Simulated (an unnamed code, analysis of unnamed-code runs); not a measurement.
# K4ZnP2 (R-3m), nudged elastic band: V_K hop (3.9 Å) (q = −1)

How high is the barrier when K changes place in K4ZnP2 (R-3m)? The case: V_K hop (3.9 Å), charge −1, in a cell of 28 host atoms with 1 K taken out.

Method: plane-wave PAW DFT, PBEsol; nudged elastic band between two relaxed defect structures at fixed charge in a uniform background, in the unnamed code.

## 1. Starting point

The cell holds 27 atoms: 15 K, 4 Zn and 8 P. Its edges and angles: a = 11.153 Å, b = 11.153 Å, c = 9.218 Å, α = 72.4°, β = 72.4°, γ = 60.0°. It derives from K4ZnP2 (space group R-3m). Nearest the centre at fractional (0.500, 0.500, 0.500): K1 at 1.94 Å, P6 at 2.66 Å, P27 at 2.67 Å, K17 at 4.08 Å, K10 at 4.08 Å, K18 at 4.08 Å, K11 at 4.08 Å, K16 at 4.39 Å. The cell carries charge −1.

The cell's shortest repeat is 9.2 Å.

## 2. Relaxation of the start point, charge −1

The ends come first: from an unrelaxed start the top is counted from too high an energy, and the barrier comes out too low. Small random displacements break the symmetry of the ideal sites, so that the defect can distort if it gains by it. The charge of −1 is set by the electron count, and a uniform background keeps the cell neutral.

Contents of qm1.start/input.yaml:

```yaml
crystal:
  lattice:
    - [-5.5764425, 9.65868174, -2.0e-08]
    - [-11.152885, 0.0, 0.0]
    - [-2.78822125, 1.60978031, 8.63752999]
  atoms:
    - { symbol: K, position: [0.39577201, 0.39577201, 0.62536792] }
    - { symbol: K, position: [0.10422799, 0.10422799, 0.37463208] }
    - { symbol: K, position: [0.30739046, 0.30739046, 0.15565723] }
    - { symbol: K, position: [0.19260954, 0.19260954, 0.84434277] }
    - { symbol: Zn, position: [0.0, 0.0, 0.0] }
    - { symbol: P, position: [0.45763345, 0.45763345, 0.25419927] }
    - { symbol: P, position: [0.04236655, 0.04236655, 0.74580073] }
    - { symbol: K, position: [0.39577201, 0.89577201, 0.62536792] }
    - { symbol: K, position: [0.10422799, 0.60422799, 0.37463208] }
    - { symbol: K, position: [0.30739046, 0.80739046, 0.15565723] }
    - { symbol: K, position: [0.19260954, 0.69260954, 0.84434277] }
    - { symbol: Zn, position: [0.0, 0.5, 0.0] }
    - { symbol: P, position: [0.45763345, 0.95763345, 0.25419927] }
    - { symbol: P, position: [0.04236655, 0.54236655, 0.74580073] }
    - { symbol: K, position: [0.89577201, 0.39577201, 0.62536792] }
    - { symbol: K, position: [0.60422799, 0.10422799, 0.37463208] }
    - { symbol: K, position: [0.80739046, 0.30739046, 0.15565723] }
    - { symbol: K, position: [0.69260954, 0.19260954, 0.84434277] }
    - { symbol: Zn, position: [0.5, 0.0, 0.0] }
    - { symbol: P, position: [0.95763345, 0.45763345, 0.25419927] }
    - { symbol: P, position: [0.54236655, 0.04236655, 0.74580073] }
    - { symbol: K, position: [0.89577201, 0.89577201, 0.62536792] }
    - { symbol: K, position: [0.80739046, 0.80739046, 0.15565723] }
    - { symbol: K, position: [0.69260954, 0.69260954, 0.84434277] }
    - { symbol: Zn, position: [0.5, 0.5, 0.0] }
    - { symbol: P, position: [0.95763345, 0.95763345, 0.25419927] }
    - { symbol: P, position: [0.54236655, 0.54236655, 0.74580073] }
total_charge: -1
basis:
  ecutwfc: 420
  xc_grid: 2
hamiltonian:
  xc: pbesol
kpoints:
  mp_grid: { grid: [1, 1, 1], shift: [0.25, 0.25, 0.25] }
scf:
  occupations: { method: fixed }
  max_iter: 100
output:
  forces: true
relax:
  f_tol: 0.02
  max_steps: 70
  random_displacement: { amplitude: 0.03, seed: 7392 }
```

Launch:

```sh
$ dft run input.yaml --threads 4 --pin off --max-ram 7536MiB --backend cpu --events-out ev --progress --plain --runs-dir out
```

Numbers of over 12 decimals in the logs are rounded to 6 here.

The program printed:

```text
[... repeated set-up lines and file paths are left out, and long positions are rounded to six places ...]
The last accepted step is kept in <dir> (removed where the run ends without a failure and the disk answers)
Engine: dft, aarch64-unknown-linux-gnu
Pseudopotentials: kind: paw
Pseudopotential: K, paw, valence charge 9, recommended cutoff 420 eV (normal), K.paw
Pseudopotential: Zn, paw, valence charge 12, recommended cutoff 420 eV (normal), Zn.paw
Pseudopotential: P, paw, valence charge 5, recommended cutoff 420 eV (normal), P.paw
Functional definition: PBEsol
  exchange = pbesol_x
  correlation = pbesol_c
Crystal: 27 atoms, lattice volume = 930.453 Å³
Basis set: ecut = 420 eV, 18241 PW (Γ), exchange–correlation on 150×150×128 points (8 copies of the dense FFT grid, shifted against one another)
Bands: 139, of which v1, the nominal top of the filled ones, is band 112 counted from 1 (111 counted from 0)
Symmetry: 1 space group operations
k-points: 1
Non-local potential: K, projectors of the file, l = 0: 3, l = 1: 2, l = 2: 2
Non-local potential: Zn, projectors of the file, l = 0: 2, l = 1: 2, l = 2: 3, l = 3: 1
Non-local potential: P, projectors of the file, l = 0: 2, l = 1: 2, l = 2: 2
PAW form: soft (Blöchl's): semilocal exchange-correlation on the pseudo side does not see the compensation charge
PAW frozen core: K, regenerated for the run's functional, and the local potential with it (the file was generated under x = pbe(κ = 0.804, μ = 0.219515), c = pbe(β = 0.066725))
PAW frozen core: Zn, regenerated for the run's functional, and the local potential with it (the file was generated under x = pbe(κ = 0.804, μ = 0.219515), c = pbe(β = 0.066725))
PAW frozen core: P, regenerated for the run's functional, and the local potential with it (the file was generated under x = pbe(κ = 0.804, μ = 0.219515), c = pbe(β = 0.066725))
PAW one-centre angular grid: K, 110 points (default); XC on 64 Gauss nodes
PAW one-centre angular grid: Zn, 590 points (default); XC on 64 Gauss nodes
PAW one-centre angular grid: P, 110 points (default); XC on 64 Gauss nodes
Initial density: superposition of atomic densities (neutral atoms scaled as one to the charged cell's electrons: chi_scale 0, normalization atom), corrected by the library's trained network
Initial wavefunctions: pseudopotential atomic-orbital guess
Functional: x = pbesol(κ = 0.804, μ = 0.123457), c = pbesol(β = 0.046)
SCF iter   1: F=—  HF=-41789.716163 eV  |F-HF|=—  |Δ(HF+E_count)|=         —  Δρ=1.19e-2  dr2=1.33e0  ethr=1.77e-3  ⟨swp⟩=6.0  Hψ=499  notcnv=0  defer=24
preconditioner: auto → Resta (q_TF=auto, 2.152 Å⁻¹)  ε∞=3.0  [insulator: Δε(μ)=1.439 eV  Ē_g=12.060 eV  n_scr=154 (ndim 8)  ℏωp=17.0 eV  f_vac=0.123  ε∞_Penn≈3.0]
SCF iter   2: F=—  HF=-41789.390949 eV  |F-HF|=—  |Δ(HF+E_count)|=   3.25e-1  Δρ=4.45e-3  dr2=1.82e-1  ethr=5.94e-4  ⟨swp⟩=4.0  Hψ=210  notcnv=0  defer=24
SCF iter   3: F=—  HF=-41789.302850 eV  |F-HF|=—  |Δ(HF+E_count)|=   8.81e-2  Δρ=2.05e-3  dr2=6.13e-2  ethr=8.12e-5  ⟨swp⟩=3.0  Hψ=205  notcnv=0  defer=25
SCF iter   4: F=—  HF=-41789.290177 eV  |F-HF|=—  |Δ(HF+E_count)|=   1.27e-2  Δρ=6.10e-4  dr2=8.86e-3  ethr=2.74e-5  ⟨swp⟩=5.0  Hψ=232  notcnv=0  defer=25
SCF iter   5: F=—  HF=-41789.292630 eV  |F-HF|=—  |Δ(HF+E_count)|=   2.45e-3  Δρ=2.69e-4  dr2=2.18e-3  ethr=3.96e-6  ⟨swp⟩=5.0  Hψ=298  notcnv=0  defer=25
SCF iter   6: F=—  HF=-41789.292792 eV  |F-HF|=—  |Δ(HF+E_count)|=   1.62e-4  Δρ=8.66e-5  dr2=1.62e-4  ethr=9.72e-7  ⟨swp⟩=2.0  Hψ=201  notcnv=0  defer=25
SCF iter   7: F=—  HF=-41789.292953 eV  |F-HF|=—  |Δ(HF+E_count)|=   1.61e-4  Δρ=6.77e-5  dr2=7.18e-5  ethr=7.25e-8  ⟨swp⟩=3.0  Hψ=170  notcnv=0  defer=25
SCF iter   8: F=—  HF=-41789.293006 eV  |F-HF|=—  |Δ(HF+E_count)|=   5.35e-5  Δρ=6.40e-5  dr2=3.07e-5  ethr=3.21e-8  ⟨swp⟩=3.0  Hψ=179  notcnv=0  defer=25
SCF iter   9: F=-41789.293007 eV  HF=-41789.293007 eV  |F-HF|=7.00e-7  |Δ(HF+E_count)|=   1.04e-6  Δρ=1.78e-5  dr2=3.31e-6  ethr=4.46e-9  ⟨swp⟩=3.0  Hψ=445  notcnv=0
SCF 1 converged in 9 iterations: F = -41789.293007 eV  dr2 = 3.31e-6
  greatest PAW one-centre occupation: 0.987 electrons in one spin orbital (limit 2), on the K atom at site 2 (counted from 0), in its partial waves of l = 0
relax step   1: F+E_penalty+E_count = -41789.29300660 eV  Δ(F+E_penalty+E_count) = +0.000e0 eV  max|allowed force component| = 6.408e-1 eV/Å  Δτ_max = 0.0000 Å  (9 SCF iters, dr2 threshold 1.00e-5 eV, accepted)
[... the SCF cycles and remarks between the steps are left out from here to the last step ...]
relax step   2: F+E_penalty+E_count = -41789.61760255 eV  Δ(F+E_penalty+E_count) = -3.246e-1 eV  max|allowed force component| = 3.303e-1 eV/Å  Δτ_max = 0.1665 Å  (7 SCF iters, dr2 threshold 2.57e-5 eV, accepted)
relax step   3: F+E_penalty+E_count = -41789.72151279 eV  Δ(F+E_penalty+E_count) = -1.039e-1 eV  max|allowed force component| = 9.402e-2 eV/Å  Δτ_max = 0.2000 Å  (8 SCF iters, dr2 threshold 6.82e-6 eV, accepted)
relax step   4: F+E_penalty+E_count = -41789.73324341 eV  Δ(F+E_penalty+E_count) = -1.173e-2 eV  max|allowed force component| = 2.923e-2 eV/Å  Δτ_max = 0.0727 Å  (8 SCF iters, dr2 threshold 7.16e-7 eV, accepted)
SCF iter   1: F=—  HF=-41789.736283 eV  |F-HF|=—  |Δ(HF+E_count)|=         —  Δρ=7.61e-4  dr2=5.96e-3  ethr=2.17e-5  ⟨swp⟩=6.0  Hψ=237  notcnv=0  defer=25
SCF iter   2: F=—  HF=-41789.734464 eV  |F-HF|=—  |Δ(HF+E_count)|=   1.82e-3  Δρ=3.10e-4  dr2=7.75e-4  ethr=2.66e-6  ⟨swp⟩=2.0  Hψ=196  notcnv=0  defer=25
SCF iter   3: F=—  HF=-41789.734261 eV  |F-HF|=—  |Δ(HF+E_count)|=   2.04e-4  Δρ=7.87e-5  dr2=6.30e-5  ethr=3.46e-7  ⟨swp⟩=2.0  Hψ=213  notcnv=0  defer=25
SCF iter   4: F=—  HF=-41789.734685 eV  |F-HF|=—  |Δ(HF+E_count)|=   4.25e-4  Δρ=5.20e-5  dr2=2.58e-5  ethr=2.81e-8  ⟨swp⟩=3.0  Hψ=178  notcnv=0  defer=25
SCF iter   5: F=—  HF=-41789.734682 eV  |F-HF|=—  |Δ(HF+E_count)|=   2.95e-6  Δρ=2.19e-5  dr2=3.99e-6  ethr=1.15e-8  ⟨swp⟩=2.0  Hψ=168  notcnv=0  defer=25
SCF iter   6: F=—  HF=-41789.734682 eV  |F-HF|=—  |Δ(HF+E_count)|=   1.83e-7  Δρ=5.21e-6  dr2=4.97e-7  ethr=1.78e-9  ⟨swp⟩=2.0  Hψ=168  notcnv=0  defer=25
SCF iter   7: F=—  HF=-41789.734683 eV  |F-HF|=—  |Δ(HF+E_count)|=   3.52e-7  Δρ=2.20e-6  dr2=1.19e-7  ethr=4.46e-11  ⟨swp⟩=5.0  Hψ=437  notcnv=0
SCF iter   8: F=-41789.734683 eV  HF=-41789.734683 eV  |F-HF|=1.29e-9  |Δ(HF+E_count)|=   9.23e-8  Δρ=1.16e-6  dr2=2.42e-8  ethr=4.46e-11  ⟨swp⟩=5.0  Hψ=389  notcnv=0
SCF 5 converged in 8 iterations: F = -41789.734683 eV  dr2 = 2.42e-8
relax step   5: F+E_penalty+E_count = -41789.73468266 eV  Δ(F+E_penalty+E_count) = -1.439e-3 eV  max|allowed force component| = 1.834e-2 eV/Å  Δτ_max = 0.0308 Å  (8 SCF iters, accepted)
SCF converged after 8 iterations
Free energy (F): -41789.734683 eV
Harris-Foulkes:  -41789.734683 eV  (|F-HF|=1.29e-9)
Internal energy: -41789.734683 eV  (E = F + TS)
E sigma→0 (E₀):  -41789.734683 eV
Fermi energy:    3.320181 eV
--- Per-component energies (eV) ---
  E_band       = -1851.435647
  E_kinetic    = 4891.747490
  E_local      = -19983.152810  (includes V_loc(G=0)·N_el)
  E_nonlocal   = 2918.741642
  E_hartree    = 7764.901160
  E_xc         = -3038.088716
  E_vxc        = -3156.732688  (∫ρ·V_xc dr)
  E_paw        = -23003.150879  (= ΣΔE_a)
  E_vpaw       = -2051.834455  (= ΣTr[D̂ρ^β])
  E_aug_tail   = -0.001467  (compensation charges beyond the density's cutoff)
  E_ewald      = -11345.907570
  E_core_change = 5.176466  (= ΣΔE_core)
  E_smearing   = -0.000000  (= −TS)
  E_closure    = -0.000000  (closes the sum)
  E_deformation_potential = -9.528902  (in the stress; not in F)
  Σ components = -41789.734683   (vs F -41789.734683, Δ=0.00e0)
--- Forces (eV/Å), atoms counted from 1 ---
  atom   1  K      0.00244405    -0.00147802     0.00158739
  atom   2  K      0.00402645    -0.00293344    -0.00082359
  atom   3  K      0.00517581    -0.00282133     0.00097190
  atom   4  K      0.00391964    -0.00350127     0.00228515
  atom   5  Zn    -0.00508779     0.00271157     0.01834428
  atom   6  P     -0.00154567     0.00106443    -0.00175192
  atom   7  P     -0.00228041     0.00208373    -0.01173285
  atom   8  K     -0.00477551    -0.00368693     0.00160886
  atom   9  K     -0.00180687    -0.00524992    -0.00202355
  atom  10  K     -0.00358791    -0.00683993    -0.00051578
  atom  11  K     -0.00493023    -0.00874659     0.00307182
  atom  12  Zn     0.00201667     0.00220247    -0.00169370
  atom  13  P      0.00071454     0.00326468     0.00235832
  atom  14  P      0.00417878     0.00743514     0.00403054
  atom  15  K      0.00107485     0.00546088     0.00157212
  atom  16  K      0.00290362     0.00409109    -0.00205192
  atom  17  K      0.00378595     0.00615125    -0.00056816
  atom  18  K      0.00450126     0.00905130     0.00356342
  atom  19  Zn     0.00033336    -0.00201291     0.00000997
  atom  20  P     -0.00307194    -0.00214074     0.00248608
  atom  21  P     -0.00321287    -0.00663827     0.00294551
  atom  22  K     -0.00169353     0.00102984    -0.00257080
  atom  23  K     -0.00482214     0.00275966    -0.00029147
  atom  24  K     -0.00329317     0.00189931    -0.00306307
  atom  25  Zn    -0.00010052     0.00040932     0.00352013
  atom  26  P      0.00179885    -0.00136576    -0.01589914
  atom  27  P      0.00334354    -0.00220971    -0.00536074
  max |Σ_I F_I| component: 1.01e-5 eV/Å
--- Relaxed structure (5 steps of the walk, 5 accepted, 0 SCFs on fresh bases) ---
  F+E_penalty+E_count = -41789.73468266 eV   max|allowed force component| = 1.834e-2 eV/Å
  atoms:
    - { symbol: K, position: [0.408097, 0.408028, 0.616969] }
    - { symbol: K, position: [0.107963, 0.107743, 0.365872] }
    - { symbol: K, position: [0.310138, 0.310046, 0.134735] }
    - { symbol: K, position: [0.195830, 0.195637, 0.824231] }
    - { symbol: Zn, position: [0.002287, 0.002154, -0.002760] }
    - { symbol: P, position: [0.446873, 0.446708, 0.259724] }
    - { symbol: P, position: [0.043625, 0.043581, 0.741278] }
    - { symbol: K, position: [0.407161, 0.879156, 0.610964] }
    - { symbol: K, position: [0.106839, 0.599481, 0.369485] }
    - { symbol: K, position: [0.328780, 0.785052, 0.193868] }
    - { symbol: K, position: [0.189052, 0.694738, 0.859777] }
    - { symbol: Zn, position: [0.004650, 0.499006, -0.010077] }
    - { symbol: P, position: [0.451305, 0.974111, 0.242784] }
    - { symbol: P, position: [0.043138, 0.547205, 0.735925] }
    - { symbol: K, position: [0.879302, 0.407057, 0.611022] }
    - { symbol: K, position: [0.599657, 0.106655, 0.369437] }
    - { symbol: K, position: [0.785250, 0.328524, 0.193868] }
    - { symbol: K, position: [0.694828, 0.188989, 0.859635] }
    - { symbol: Zn, position: [0.499120, 0.004646, -0.010151] }
    - { symbol: P, position: [0.974229, 0.451102, 0.242849] }
    - { symbol: P, position: [0.547257, 0.043166, 0.735862] }
    - { symbol: K, position: [0.897709, 0.897609, 0.623172] }
    - { symbol: K, position: [0.787527, 0.787345, 0.192424] }
    - { symbol: K, position: [0.692637, 0.692605, 0.850352] }
    - { symbol: Zn, position: [0.497312, 0.497201, 0.007716] }
    - { symbol: P, position: [0.957691, 0.957427, 0.251628] }
    - { symbol: P, position: [0.542642, 0.542563, 0.755298] }
```

Wall time 22 s (4 threads of Arm Neoverse V2, shared host); peak memory 1 GiB.

The steps of the relaxation:

```tsv
step	energy less that of the first step (eV)	largest force component (eV/Å)
1	0.0000	0.6408
2	-0.3246	0.3303
3	-0.4285	0.0940
4	-0.4402	0.0292
5	-0.4417	0.0183
```

The atoms that moved most (Å, from the sites as typed, ahead of the random displacement, the mean shift of all atoms taken out):

```tsv
atom	dx	dy	dz	length
K10	0.025	0.266	0.330	0.425
K17	-0.217	-0.154	0.330	0.424
K23	0.234	-0.135	0.317	0.416
K8	0.164	0.085	-0.125	0.223
K15	0.008	-0.184	-0.124	0.222
K1	-0.180	0.104	-0.073	0.220
P6	0.168	-0.097	0.048	0.200
K3	0.015	-0.009	-0.181	0.182
```

Final coordinates:

```xyz
27
Lattice="-5.5764 9.6587 0.0000 -11.1529 0.0000 0.0000 -2.7882 1.6098 8.6375" Properties=species:S:1:pos:R:3 pbc="T T T"
K    -8.5467    4.9349    5.3291
K    -2.8238    1.6318    3.1602
K    -5.5630    3.2124    1.1638
K    -5.5721    3.2183    7.1193
Zn   -0.0291    0.0176   -0.0238
P    -8.1982    4.7343    2.2434
P    -2.7962    1.6147    6.4028
K   -13.7791    4.9162    5.2772
K    -8.3119    1.6267    3.1914
K   -11.1296    3.4877    1.6745
K   -11.1998    3.2100    7.4263
Zn   -5.5632    0.0287   -0.0870
P   -14.0578    4.7498    2.0971
P    -8.3954    1.6013    6.3566
K   -11.1469    9.4765    5.2777
K    -5.5635    6.3866    3.1910
K    -8.5834    7.8966    1.6745
K    -8.3793    8.0949    7.4251
Zn   -2.8068    4.8045   -0.0877
P   -11.1409    9.8007    2.0976
P    -5.5849    6.4704    6.3560
K   -16.7545    9.6739    5.3827
K   -13.7093    7.9162    1.6621
K   -13.9580    8.0588    7.3449
Zn   -8.3400    4.8158    0.0666
P   -16.7202    9.6551    2.1734
P   -11.1831    6.4571    6.5239
```

Neighbours of K1 at the end:

```tsv
atom	distance (Å)
P6	3.112
P27	3.270
P21	3.491
P14	3.492
K18	3.796
K11	3.796
K4	3.873
K9	3.946
K16	3.947
```

Read from the output:

* free energy: -41789.7347 eV
* largest move from the ideal geometry of this structure, a common shift of the far atoms taken out: 0.4014 Å

The relaxation gained 0.442 eV and ended with a largest force component of 0.018 eV/Å.

## 3. Relaxation of the end point, charge −1

The end point is relaxed in the same cell and settings, so that the two energies compare.

Contents of qm1.end/input.yaml:

```yaml
crystal:
  lattice:
    - [-5.5764425, 9.65868174, -2.0e-08]
    - [-11.152885, 0.0, 0.0]
    - [-2.78822125, 1.60978031, 8.63752999]
  atoms:
    - { symbol: K, position: [0.604286, 0.604286, 0.374285] }
    - { symbol: K, position: [0.10422799, 0.10422799, 0.37463208] }
[... 3 atom lines left out ...]
    - { symbol: P, position: [0.45763345, 0.45763345, 0.25419927] }
[... 1 atom line left out ...]
    - { symbol: K, position: [0.39577201, 0.89577201, 0.62536792] }
    - { symbol: K, position: [0.10422799, 0.60422799, 0.37463208] }
    - { symbol: K, position: [0.30739046, 0.80739046, 0.15565723] }
    - { symbol: K, position: [0.19260954, 0.69260954, 0.84434277] }
[... 3 atom lines left out ...]
    - { symbol: K, position: [0.89577201, 0.39577201, 0.62536792] }
    - { symbol: K, position: [0.60422799, 0.10422799, 0.37463208] }
    - { symbol: K, position: [0.80739046, 0.30739046, 0.15565723] }
    - { symbol: K, position: [0.69260954, 0.19260954, 0.84434277] }
[... 6 atom lines left out ...]
    - { symbol: Zn, position: [0.5, 0.5, 0.0] }
[... 1 atom line left out ...]
    - { symbol: P, position: [0.54236655, 0.54236655, 0.74580073] }
total_charge: -1
basis:
  ecutwfc: 420
  xc_grid: 2
hamiltonian:
  xc: pbesol
kpoints:
  mp_grid: { grid: [1, 1, 1], shift: [0.25, 0.25, 0.25] }
scf:
  occupations: { method: fixed }
  max_iter: 100
output:
  forces: true
relax:
  f_tol: 0.02
  max_steps: 70
  random_displacement: { amplitude: 0.03, seed: 7392 }
```

The program printed:

```text
[...]
Crystal: 27 atoms, lattice volume = 930.453 Å³
Basis set: ecut = 420 eV, 18241 PW (Γ), exchange–correlation on 150×150×128 points (8 copies of the dense FFT grid, shifted against one another)
Bands: 139, of which v1, the nominal top of the filled ones, is band 112 counted from 1 (111 counted from 0)
Symmetry: 1 space group operations
k-points: 1
[...]
SCF iter   1: F=—  HF=-41789.696444 eV  |F-HF|=—  |Δ(HF+E_count)|=         —  Δρ=1.19e-2  dr2=1.34e0  ethr=1.77e-3  ⟨swp⟩=6.0  Hψ=440  notcnv=0  defer=24
[...]
SCF iter   9: F=-41789.275005 eV  HF=-41789.275006 eV  |F-HF|=1.31e-6  |Δ(HF+E_count)|=   2.68e-6  Δρ=2.02e-5  dr2=3.97e-6  ethr=4.46e-9  ⟨swp⟩=4.0  Hψ=450  notcnv=0
SCF 1 converged in 9 iterations: F = -41789.275005 eV  dr2 = 3.97e-6
[...]
- { symbol: P, position: [0.457842, 0.457643, 0.244618] }
    - { symbol: P, position: [0.042655, 0.042607, 0.749279] }
    - { symbol: K, position: [0.400608, 0.893611, 0.630456] }
    - { symbol: K, position: [0.120864, 0.593456, 0.388838] }
    - { symbol: K, position: [0.305160, 0.811759, 0.139760] }
    - { symbol: K, position: [0.214711, 0.671908, 0.806665] }
    - { symbol: Zn, position: [-0.004341, 0.501253, 0.009866] }
    - { symbol: P, position: [0.453443, 0.956789, 0.263738] }
    - { symbol: P, position: [0.026398, 0.548806, 0.756908] }
[...]
- { symbol: K, position: [0.671984, 0.214658, 0.806490] }
    - { symbol: Zn, position: [0.501393, -0.004449, 0.009744] }
    - { symbol: P, position: [0.956947, 0.453294, 0.263858] }
    - { symbol: P, position: [0.548907, 0.026286, 0.756785] }
    - { symbol: K, position: [0.892526, 0.892389, 0.634623] }
    - { symbol: K, position: [0.804712, 0.804566, 0.175807] }
    - { symbol: K, position: [0.690396, 0.690288, 0.864888] }
    - { symbol: Zn, position: [0.503099, 0.502946, -0.007838] }
    - { symbol: P, position: [0.956547, 0.956396, 0.259518] }
    - { symbol: P, position: [0.553433, 0.553374, 0.740144] }
[key lines of the parts left out:]
SCF converged after 7 iterations
Free energy (F): -41789.734913 eV
Fermi energy:    3.320757 eV
```

The job ended after 24 s (4 threads; peak memory 1 GiB).

The steps of the relaxation:

```tsv
step	energy less that of the first step (eV)	largest force component (eV/Å)
1	0.0000	0.9445
2	-0.3438	0.3097
3	-0.4445	0.0916
4	-0.4579	0.0235
5	-0.4593	0.0225
6	-0.4599	0.0032
```

The atoms that moved most (Å, from the sites as typed, ahead of the random displacement, the mean shift of all atoms taken out):

```tsv
atom	dx	dy	dz	length
K18	-0.024	-0.262	-0.327	0.420
K11	0.215	0.151	-0.326	0.418
K4	-0.230	0.133	-0.314	0.412
K9	-0.010	0.182	0.123	0.219
K16	-0.161	-0.082	0.122	0.218
K1	0.178	-0.103	0.071	0.218
P27	-0.167	0.096	-0.049	0.199
K24	-0.017	0.010	0.177	0.178
```

Neighbours of K1 at the end:

```tsv
atom	distance (Å)
P27	3.115
P6	3.270
P13	3.487
P20	3.487
K10	3.801
K17	3.801
K23	3.871
K8	3.949
K15	3.949
```

This step gave:

- free energy: -41789.7349 eV
- largest move from the ideal geometry of this structure, a common shift of the far atoms taken out: 0.3982 Å

The relaxation gained 0.460 eV and ended with a largest force component of 0.0032 eV/Å. The end lies within 1 meV of the start.

(Part 1 of 3 ends here.)

[Logs are printed without paths, hosts, clocks, repeated set-up lines and the standing remarks that a program may print on its own settings, such as how far it seeks lower states.]

[Hosts, paths, dates, database ids (printed as entryN), source tags and the programs' standing remarks are cut or masked in the printed files.]
